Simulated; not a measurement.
Two G0W0 runs on AlAs (F-43m).

```yaml
crystal:
  lattice:
    - [0.00000, 2.83040, 2.83040]
    - [2.83040, 0.00000, 2.83040]
    - [2.83040, 2.83040, 0.00000]
  atoms:
    - { symbol: Al, position: [0.00000, 0.00000, 0.00000] }
    - { symbol: As, position: [0.25000, 0.25000, 0.25000] }
```

The cell and positions come from the Crystallography Open Database and are kept as given unless a step says otherwise.

The first (start PBE, 4×4×4 mesh, 135 empty bands, screening to 120 eV, PAW set soft_1 files; 1 × NVIDIA H100 80GB HBM3 (shared by 6 runs) with 3 threads of AMD EPYC 7R13 (Zen 3), shared host) gave, on its mesh: starting gap 1.42 eV, G0W0 gap 2.03 eV, RPA ε∞ (mean) 14.33, 11 s.

Q: The second changes files from PAW set soft_1 to hard PAW and mesh from 4×4×4 to 6×6×6. What does it give?

It gave: starting gap 1.44 eV, G0W0 gap 2.07 eV, RPA ε∞ (mean) 10.18, 27 s. The G0W0 gap moves by +0.04 eV, +0.02 eV from the start and +0.02 eV from the correction. Σc changes by −0.24 eV at the valence top and +0.13 eV at the conduction bottom, and Σx − Vxc between them by −0.34 eV.

Limits: not at the basis limit; no spin-orbit coupling; coarse k mesh.

[Paths, hosts, dates, memory and timing lines, banners, echoed tables and standing remarks are left out of the program output.]

[Logs are printed without paths, hosts, clocks, repeated set-up lines and the standing remarks that a program may print on its own settings, such as how far it seeks lower states.]

[Runs of the session that timed out or met a known fault of the program may be left out.]

[Cells called generated may have been cut or substituted from an entry of the Crystallography Open Database or the Materials Project.]

[Hosts, paths, dates, database ids (printed as entryN), source tags and the programs' standing remarks are cut or masked in the printed files.]
